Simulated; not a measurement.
# InP (F-43m): modes against biaxial strain in the (001) plane, part 2 of 3

Aim: how do the optical modes of InP (F-43m) shift and split under this strain?

DFT PBE, scalar-relativistic, plane waves, PAW; PAW set soft_1.

So far. Step 4 (Tight relaxation): The forces vanish by symmetry and the pressure is 0.007 GPa, within the tolerances set. The cell now holds 26.46 Å³/atom.

The database entry behind the starting cell differs from later determinations by our own check (0.1 to 0.3 % short, probably kX units), so it need not match the best structure at ambient conditions.

In doubt: the program warns that the response may not be converged on this k-mesh (step 5), which bears on the force constants and all frequencies.

## 5. Modes at rest

The modes at rest are the reference of the series, and the response to a field gives the dielectric tensor and the Born charges.

The input, input.yaml:

```yaml
crystal:
  lattice:
    - [0.0, 2.9798597623, 2.9798597623]
    - [2.9798597623, 0.0, 2.9798597623]
    - [2.9798597623, 2.9798597623, 0.0]
  atoms:
    - { symbol: P, position: [0.75, 0.75, 0.75] }
    - { symbol: In, position: [0.0, 0.0, 0.0] }
kpoints:
  mp_grid: { grid: [20, 20, 20] }
hamiltonian:
  xc: pbe
  pseudopotentials: { kind: paw, paw: { folder: soft_1 } }
scf:
  occupations: { method: fixed }
output:
  eigenvalues: true
phonons:
  method: dfpt
  dielectric: true
  rigid_motions: translations
```

The run is started by

```console
$ dft run input.yaml --threads 4 --pin off --max-ram 10240MiB --backend cpu --events-out ev --progress --plain --runs-dir out
```

Numbers of over 12 decimals in the logs are rounded to 6 here.

Output:

```text
[...]
Crystal: 2 atoms, lattice volume = 52.920 Å³
Basis set: ecut = 420 eV, 1037 PW (Γ), exchange–correlation on 60×60×60 points (8 copies of the dense FFT grid, shifted against one another)
Bands: 13, of which v1, the nominal top of the filled ones, is band 9 counted from 1 (8 counted from 0)
Symmetry: 24 space group operations
k-points: 1166 of 8000 (irreducible under 4 space group operations, time reversal used)
[...]
SCF iter   1: F=—  HF=-6354.283949 eV  |F-HF|=—  |Δ(HF+E_count)|=         —  Δρ=3.29e-2  dr2=8.34e-1  ethr=3.10e-3  ⟨swp⟩=5.0  Hψ=81772  notcnv=0  defer=2212
[...]
SCF iter   8: F=-6354.076963 eV  HF=-6354.076963 eV  |F-HF|=3.00e-11  |Δ(HF+E_count)|=   1.92e-9  Δρ=3.56e-7  dr2=5.93e-11  ethr=1.00e-12  ⟨swp⟩=9.4  Hψ=123136  notcnv=0
SCF 1 converged in 8 iterations: F = -6354.076963 eV  dr2 = 5.93e-11
[...]
NSCF: frozen V_eff on 1 k-points
DFPT response loops at Γ: preconditioner auto → none (the input reference at scf.mixing.eps_inf says where Resta's filter doesn't serve); β = 0.50; Broyden in place of MSR1
── the response to a field inside a basis, on 22×22×22 k-points: an SCF that follows is theirs, and a resumed run solves both again ──
Bands: 10, of which v1, the nominal top of the filled ones, is band 9 counted from 1 (8 counted from 0)
k-points: 1012
[...]
Eigensolver: Dense (1012 Hₖ)
SCF iter   1: F=—  HF=-6354.074788 eV  |F-HF|=—  |Δ(HF+E_count)|=         —  Δρ=1.17e-4  dr2=1.18e-6  ethr=1.00e-1
[...]
SCF iter   3: F=-6354.074790 eV  HF=-6354.074790 eV  |F-HF|=2.07e-8  |Δ(HF+E_count)|=   6.34e-7  Δρ=1.14e-5  dr2=4.10e-8  ethr=1.94e-9
SCF 1 converged in 3 iterations: F = -6354.074790 eV  dr2 = 4.10e-8
[...]
WARN: field response: ε∞ stands inside a basis, on 22×22×22 points; the force constants stand on the 20×20×20 k-mesh, whose period is 10.49 times the interband length at k = (0.0000, 0.0000, 0.0000), direct gap 0.441 eV, under 14: take them and everything formed from them as unconverged, and compare with a denser kpoints.mp_grid
SCF converged after 8 iterations
Free energy (F): -6354.076963 eV
[...]
Internal energy: -6354.076963 eV  (E = F + TS)
E sigma→0 (E₀):  -6354.076963 eV
Fermi energy:    6.408153 eV
[...]
--- Band table (eV; the first three rows and the last of 1166) ---
  k-point 0: bands = [... 5 lower, -4.7771, 6.4082, 6.4082, 6.4082, 6.8490, 10.4955, 10.4955, 10.4955]
  k-point 1: bands = [... 5 lower, -4.7504, 5.9197, 6.3781, 6.3781, 7.2581, 10.4944, 10.5422, 10.5422]
  k-point 2: bands = [... 5 lower, -4.6712, 5.2211, 6.2946, 6.2946, 7.7038, 10.5389, 10.6703, 10.6703]
  k-point 1165: bands = [... 5 lower, -2.5529, 1.0107, 3.6611, 3.7166, 10.5832, 10.6937, 11.8510, 12.6142]
--- Phonons (Γ-DFPT): 2 representative perturbations + reference, on 1166 of 8000 k-points (Σ response iterations 6) ---
  k mesh reduced under 4 symmetry operations, with k and −k counted as one. Each operation leaves every solved perturbation unchanged. A smaller set is not considered because the run solves the response to a homogeneous field
  ASR residual: 9.732e-5 → 0.000e0 eV/Å²; symmetrization residual: 1.357e-6 eV/Å²
  ASR residual per site (eV/Å²): 9.73e-5 4.91e-5
  Γ frequencies (cm⁻¹): 0.00 0.00 0.00 284.13 284.13 284.13
  ε∞ (high-frequency dielectric tensor):
       11.879260    -0.000000     0.000000
       -0.000000    11.879260     0.000000
        0.000000     0.000000    11.879260
  ε⁰ (static dielectric tensor: ions relaxed, cell fixed):
       15.081913    -0.000000    -0.000000
       -0.000000    15.081913     0.000000
       -0.000000     0.000000    15.081913
  ε⁰ − ε∞ (ionic part):
        3.202653    -0.000000    -0.000000
       -0.000000     3.202653     0.000000
       -0.000000     0.000000     3.202653
  softest optical mode at Γ: 284.13 cm⁻¹; the repairs (sum rule, projections) moved no ω² at Γ by more than (0.96 cm⁻¹)²
  Born effective charges Z* (e; rows j = field, columns β = displacement):
    site 0:
        -2.60435    0.00000    0.00000
        -0.00000   -2.60435   -0.00000
         0.00000   -0.00000   -2.60435
    site 1:
         2.60435   -0.00000   -0.00000
         0.00000    2.60435    0.00000
        -0.00000    0.00000    2.60435
  Z* charge neutrality: 2.143e-4 e pre-enforcement
  solved inside a basis spanned on kpoints, on 22×22×22 k-points transformed towards the longest dipole: ε∞ is read to err by 3.6e-2, Z* by 1.4e-2 e (field_mesh: kpoints solves on kpoints); Z* is corrected for what the basis lacks
  optical modes at Γ without the LO–TO term, one row a degenerate level:
      ω (cm⁻¹)  modes    IR ((D/Å)²/amu)
        284.13      3            19.2447
  optical modes at Γ + LO–TO along q̂ = [1.0000, 0.0000, 0.0000]:
      ω (cm⁻¹)  modes    IR ((D/Å)²/amu)
        284.13      2            12.8298
        320.14      1             6.4149
  optical modes at Γ + LO–TO along q̂ = [0.0000, 1.0000, 0.0000]:
      ω (cm⁻¹)  modes    IR ((D/Å)²/amu)
        284.13      2            12.8298
        320.14      1             6.4149
  optical modes at Γ + LO–TO along q̂ = [0.0000, 0.0000, 1.0000]:
      ω (cm⁻¹)  modes    IR ((D/Å)²/amu)
        284.13      2            12.8298
        320.14      1             6.4149
```

Wall time 2.1 min (4 threads of Arm Neoverse V2, shared host); peak memory 3 GiB.

Reading the cycles: dr2 is the Hartree energy of the density residual (eV), the measure of convergence; HF is the Harris–Foulkes estimate of the energy, which meets the free energy F at convergence.

This step gave:

| Property | Result |
| --- | --- |
| sum-rule residual before enforcement | 9.73e-5 eV/Å² |
| miss of the charge sum rule | 2.14e-4 e |
| estimated error of the dielectric tensor | 0.03636 |
| estimated error of the Born charges | 0.01377 e |
| point group | -43m |
| highest optical mode at the zone centre (no LO-TO term) | 284.1 cm⁻¹ |
| lowest optical zone-centre mode | 284.1 cm⁻¹ |
| mean high-frequency dielectric constant | 11.88 |
| largest Born charge (third of the trace) | -2.604 e |
| mean static dielectric constant | 15.08 |
| top of the zone-centre spectrum with the field | 320.1 cm⁻¹ |

Without the LO-TO term. Patterns of degenerate modes are one choice out of their space. Modes at Γ, with each element's share of the kinetic energy:

```
mode  frequency (cm⁻¹)  symmetry  P %  In %
   1               0.0  acoustic   21    79
   2               0.0  acoustic   21    79
   3               0.0  acoustic   21    79
   4             284.1        T2   79    21
   5             284.1        T2   79    21
   6             284.1        T2   79    21
```

Displacements in mode 5 (284.1 cm⁻¹), the largest set to 1:
```
P1   1.00  0.00  0.00
In2 -0.27  0.00  0.00
```

Optical modes at the zone centre, without and with the macroscopic field of the longitudinal modes; each column is sorted by frequency, so a row need not hold one and the same mode. Modes with and without the field, by row:

```csv
rank among optical modes,no field (cm⁻¹),"q along (1, 0, 0) (cm⁻¹)"
1,284.1,284.1
2,284.1,284.1
3,284.1,320.1
```

Born charge (rows field, columns displacement) (e), principal values of the symmetric part by kind of site:

```csv
atom,atoms with these values,low,middle,high,mean
P1,1,-2.60,-2.60,-2.60,-2.60
In2,1,2.60,2.60,2.60,2.60
```

In full for P1:

```
-2.60  0.00  0.00
 0.00 -2.60  0.00
 0.00  0.00 -2.60
```

High-frequency dielectric tensor:

```
11.88  0.00  0.00
 0.00 11.88  0.00
 0.00  0.00 11.88
```

Static dielectric tensor (ions relaxed, fixed cell):

```
15.08  0.00  0.00
 0.00 15.08  0.00
 0.00  0.00 15.08
```

Transverse modes. Infrared lines, with heights relative to the strongest:

```csv
position (cm⁻¹),label,relative intensity
284,T2,100
```

Before it was imposed, the acoustic sum rule was missed by 9.7e-5 eV/Å² and the charge sum rule by 2.1e-4 e. Small misses are needed for a sound result but don't prove that mesh and cutoff are converged. The lowest optical mode is real, 284 cm⁻¹.

The log warns of the k mesh: “the force constants stand on the 20×20×20 k-mesh, whose period is 10.49 times the interband length at k = (0.0000, 0.0000, 0.0000), direct gap 0.441 eV, under 14: take them and everything formed from them as unconverged”. So the frequencies of this run count as unconverged too.

## 6. Relaxation of a member: biaxial strain of +3 % in the (001) plane

The cell takes a biaxial strain of +3 % in the (001) plane. The strained lengths are held, while the rest of the cell and the atoms relax.

The input, input.yaml:

```yaml
crystal:
  lattice:
    - [0.0, 3.0692555551, 2.9164559246]
    - [3.0692555551, 0.0, 2.9164559246]
    - [3.0692555551, 3.0692555551, 0.0]
  atoms:
    - { symbol: P, position: [0.75, 0.75, 0.75] }
    - { symbol: In, position: [0.0, 0.0, 0.0] }
  conventional_axes: [[-1, 1, 1], [1, -1, 1], [1, 1, -1]]
kpoints:
  mp_grid: { grid: [20, 20, 20] }
hamiltonian:
  xc: pbe
  pseudopotentials: { kind: paw, paw: { folder: soft_1 } }
scf:
  occupations: { method: gaussian, width: 0.02 }
output:
  forces: true
  stress: true
  eigenvalues: true
relax:
  adjacent_minimum: "off"
  f_tol: 0.001
  max_steps: 60
  cell: { stress_tol: 0.01, fix: [a, b, gamma] }
```

Output:

```text
[...]
Crystal: 2 atoms, lattice volume = 54.948 Å³
Basis set: ecut = 420 eV, 1081 PW (Γ), exchange–correlation on 60×60×60 points (8 copies of the dense FFT grid, shifted against one another)
Bands: 13, of which v1, the nominal top of the filled ones, is band 9 counted from 1 (8 counted from 0)
Symmetry: 8 space group operations
[...]
k-points: 641 of 8000 (time reversal used)
[...]
k-point 640: bands = [... 5 lower, -2.7476, 0.9049, 3.8172, 3.8172, 7.8013, 8.0025, 15.1445, 15.1445]
--- Relaxed structure (3 steps of the walk, 3 accepted, 1 SCFs on fresh bases) ---
[...]
cell:  # Å, volume = 54.3335 Å³
    - [9.051997537976372e-19, 3.0692555551, 2.883843]
    - [3.0692555551, 0, 2.883843]
    - [3.0692555551, 3.0692555551, 9.526251877780765e-19]
  atoms:
    - { symbol: P, position: [0.750000, 0.750000, 0.750000] }
    - { symbol: In, position: [0, 0, 0] }
[key lines of the parts left out:]
SCF converged after 6 iterations
Free energy (F): -6354.053494 eV
Fermi energy:    6.317216 eV
P = ⅓ Tr σ = -1.5366 GPa (-15.366 kbar)
```

The job ended after 38 s (4 threads; peak memory 0.84 GiB).

Relaxation path:

```
step  energy less that of the first step (eV)  largest force component (eV/Å)  pressure (GPa)  volume (Å³)
   1                                   0.0000                          0.0000           -2.08        54.95
   2                                  -0.0016                          0.0000           -1.56        54.36
   3                                  -0.0016                          0.0000           -1.54        54.33
  4*                                  -0.0015                          0.0000           -1.54        54.33
```

Relaxation steps marked * repeat the geometry before them on a plane-wave basis chosen anew for their cell, so energy and pressure can jump there.

The run keeps the 8 symmetry operations that it works with, so distortions that break them were not tested.

```csv
"conventional cell, symmetrised",before,after,change
a (Å),4.341,4.341,-0.0 %
b (Å),4.341,4.341,-0.0 %
c (Å),5.833,5.768,-1.1 %
volume (Å³/atom),27.47,27.17,-1.1 %
```

Final coordinates:

```cif
data_structure
_symmetry_space_group_name_H-M 'P 1'
_symmetry_Int_Tables_number 1
_cell_length_a 4.2115
_cell_length_b 4.2115
_cell_length_c 4.3406
_cell_angle_alpha 58.981
_cell_angle_beta 58.981
_cell_angle_gamma 62.038
_cell_volume 54.33
loop_
_atom_site_label
_atom_site_type_symbol
_atom_site_fract_x
_atom_site_fract_y
_atom_site_fract_z
_atom_site_occupancy
P1 P 0.75000 0.75000 0.75000 1
In2 In 0.00000 0.00000 0.00000 1
```

This step gave:

```
pressure          : -1.537 GPa
volume per atom   : 27.17 Å³
gap on the k-mesh : 0.1133 eV
```

The forces vanish by symmetry.

The cell shrank by 1.1 % in volume.

## 7. Modes of this member: biaxial strain of +3 % in the (001) plane

The zone-centre modes follow for biaxial strain of +3 % in the (001) plane.

input.yaml, the sections that differ from step 6:

```yaml
crystal:
  lattice:
    - [0.0, 3.0692555551, 2.8838426664]
    - [3.0692555551, 0.0, 2.8838426664]
    - [3.0692555551, 3.0692555551, 0.0]
  atoms:
    - { symbol: P, position: [0.75, 0.75, 0.75] }
    - { symbol: In, position: [0.0, 0.0, 0.0] }
output:
  eigenvalues: true
phonons:
  method: dfpt
# kpoints, hamiltonian, scf: as in step 6
# relax: removed
```

Output:

```text
zone centre: on kpoints.mp_grid the ground state, and the responses unless they are solved on pairs of k-points, stand on 1166 of the mesh's 8000 k-points, reduced under 4 symmetry operations, with k and −k counted as one. Each operation leaves every solved displacement unchanged or reverses it
[...]
Crystal: 2 atoms, lattice volume = 54.333 Å³
Basis set: ecut = 420 eV, 1057 PW (Γ), exchange–correlation on 60×60×60 points (8 copies of the dense FFT grid, shifted against one another)
Bands: 13, of which v1, the nominal top of the filled ones, is band 9 counted from 1 (8 counted from 0)
Symmetry: 8 space group operations
k-points: 1166 of 8000 (irreducible under 4 space group operations, time reversal used)
[...]
SCF iter   1: F=—  HF=-6354.251923 eV  |F-HF|=—  |Δ(HF+E_count)|=         —  Δρ=3.19e-2  dr2=8.14e-1  ethr=3.10e-3  ⟨swp⟩=6.7  Hψ=106600  notcnv=0
[...]
SCF iter   9: F=-6354.053494 eV  HF=-6354.053494 eV  |F-HF|=2.73e-12  |Δ(HF+E_count)|=  3.55e-11  Δρ=8.34e-8  dr2=5.23e-12  ethr=1.00e-12  ⟨swp⟩=8.0  Hψ=88233  notcnv=0
SCF 1 converged in 9 iterations: F = -6354.053494 eV  dr2 = 5.23e-12
[...]
SCF converged after 9 iterations
Free energy (F): -6354.053494 eV
[...]
Internal energy: -6354.053494 eV  (E = F + TS)
E sigma→0 (E₀):  -6354.053494 eV
Fermi energy:    6.317215 eV
[...]
--- Band table (eV; the first three rows and the last of 1166) ---
  k-point 0: bands = [... 5 lower, -4.9162, 6.0107, 6.0107, 6.2606, 6.3739, 10.1303, 10.2340, 10.2340]
  k-point 1: bands = [... 5 lower, -4.8907, 5.5525, 5.9792, 6.1597, 6.8339, 10.1256, 10.2764, 10.2780]
  k-point 2: bands = [... 5 lower, -4.8149, 4.8759, 5.8916, 6.0840, 7.2805, 10.1398, 10.3904, 10.4205]
  k-point 1165: bands = [... 5 lower, -2.7476, 0.9049, 3.8172, 3.8172, 7.8013, 8.0025, 15.1445, 15.1445]
[...]
ASR residual: 7.545e-5 → 0.000e0 eV/Å²; symmetrization residual: 2.503e-6 eV/Å²
  ASR residual per site (eV/Å²): 7.55e-5 2.19e-5
  Γ frequencies (cm⁻¹): 0.00 0.00 0.00 270.01 274.30 274.30
  non-analytic LO–TO correction: not included (Born effective charges unavailable; polar crystals: no LO–TO splitting at Γ)
```

Elapsed: 74 s, on 4 threads; peak memory 2.4 GiB; 4.6 min of CPU time.

Numbers from this step:

| Property | Result |
| --- | --- |
| sum-rule residual before enforcement | 7.55e-5 eV/Å² |
| point group | -42m |
| highest optical mode at the zone centre (no LO-TO term) | 274.3 cm⁻¹ |
| lowest optical zone-centre mode | 270.0 cm⁻¹ |

Without the LO-TO term. Patterns of degenerate modes are one choice out of their space. The modes at Γ (shares of kinetic energy by element, %):

```
mode  frequency (cm⁻¹)  symmetry  P %  In %
   1               0.0  acoustic   21    79
   2               0.0  acoustic   21    79
   3               0.0  acoustic   21    79
   4             270.0        B2   79    21
   5             274.3         E   79    21
   6             274.3         E   79    21
```

Without the LO-TO term the lowest optical mode is real, 270 cm⁻¹, and the highest lies at 274.3 cm⁻¹.

## 8. Relaxation of a member: biaxial strain of -4 % in the (001) plane

The cell takes a biaxial strain of -4 % in the (001) plane. The strained lengths are held, while the rest of the cell and the atoms relax.

input.yaml, the sections that differ from step 7:

```yaml
crystal:
  lattice:
    - [0.0, 2.8606653719, 3.0726397619]
    - [2.8606653719, 0.0, 3.0726397619]
    - [2.8606653719, 2.8606653719, 0.0]
  atoms:
    - { symbol: P, position: [0.75, 0.75, 0.75] }
    - { symbol: In, position: [0.0, 0.0, 0.0] }
  conventional_axes: [[-1, 1, 1], [1, -1, 1], [1, 1, -1]]
output:
  forces: true
  stress: true
  eigenvalues: true
relax:
  adjacent_minimum: "off"
  f_tol: 0.001
  max_steps: 60
  cell: { stress_tol: 0.01, fix: [a, b, gamma] }
# kpoints, hamiltonian, scf: as in step 7
# phonons: removed
```

Output:

```text
[...]
Crystal: 2 atoms, lattice volume = 50.289 Å³
Basis set: ecut = 420 eV, 967 PW (Γ), exchange–correlation on 60×60×60 points (8 copies of the dense FFT grid, shifted against one another)
Bands: 13, of which v1, the nominal top of the filled ones, is band 9 counted from 1 (8 counted from 0)
Symmetry: 8 space group operations
[...]
k-points: 641 of 8000 (time reversal used)
[...]
k-point 640: bands = [... 5 lower, -2.3813, 0.8881, 4.9509, 4.9509, 9.0188, 9.6737, 15.5186, 16.4695]
--- Relaxed structure (3 steps of the walk, 3 accepted, 1 SCFs on fresh bases) ---
[...]
cell:  # Å, volume = 50.7847 Å³
    - [0, 2.8606653719, 3.102904]
    - [2.8606653719, 0, 3.102904]
    - [2.8606653719, 2.8606653719, 0]
  atoms:
    - { symbol: P, position: [0.750000, 0.750000, 0.750000] }
    - { symbol: In, position: [0, 0, 0] }
[key lines of the parts left out:]
SCF converged after 6 iterations
Free energy (F): -6354.028431 eV
Fermi energy:    7.299187 eV
P = ⅓ Tr σ = 2.5491 GPa (25.491 kbar)
```

Run time: 39 s. Hardware: 4 threads; peak memory 0.8 GiB; 2.5 min of CPU time.

Relaxation path:

| step | energy less that of the first step (eV) | largest force component (eV/Å) | pressure (GPa) | volume (Å³) |
| --- | --- | --- | --- | --- |
| 1 | 0.0000 | 0.0000 | 3.30 | 50.29 |
| 2 | -0.0016 | 0.0000 | 2.51 | 50.81 |
| 3 | -0.0017 | 0.0000 | 2.55 | 50.78 |
| 4* | -0.0017 | 0.0000 | 2.55 | 50.78 |

Relaxation steps marked * repeat the geometry before them on a plane-wave basis chosen anew for their cell, so energy and pressure can jump there.

Forces are held to the 8 operations that the run works with; a distortion that breaks them can't arise in this run.

```csv
"conventional cell, symmetrised",before,after,change
a (Å),4.046,4.046,+0.0 %
b (Å),4.046,4.046,+0.0 %
c (Å),6.145,6.206,+1.0 %
volume (Å³/atom),25.14,25.39,+1.0 %
```

The relaxed structure:

```xyz
2
Lattice="0.0000 2.8607 3.1029 2.8607 0.0000 3.1029 2.8607 2.8607 0.0000" Properties=species:S:1:pos:R:3 pbc="T T T"
P     4.2910    4.2910    4.6544
In    0.0000    0.0000    0.0000
```

Numbers from this step:

```
pressure          : 2.549 GPa
gap on the k-mesh : 0.4854 eV
volume per atom   : 25.39 Å³
```

The forces vanish by symmetry.

(Continued in part 3 of 3.)

[Logs are printed without paths, hosts, clocks, repeated set-up lines and the standing remarks that a program may print on its own settings, such as how far it seeks lower states.]

[Hosts, paths, dates, database ids (printed as entryN), source tags and the programs' standing remarks are cut or masked in the printed files.]
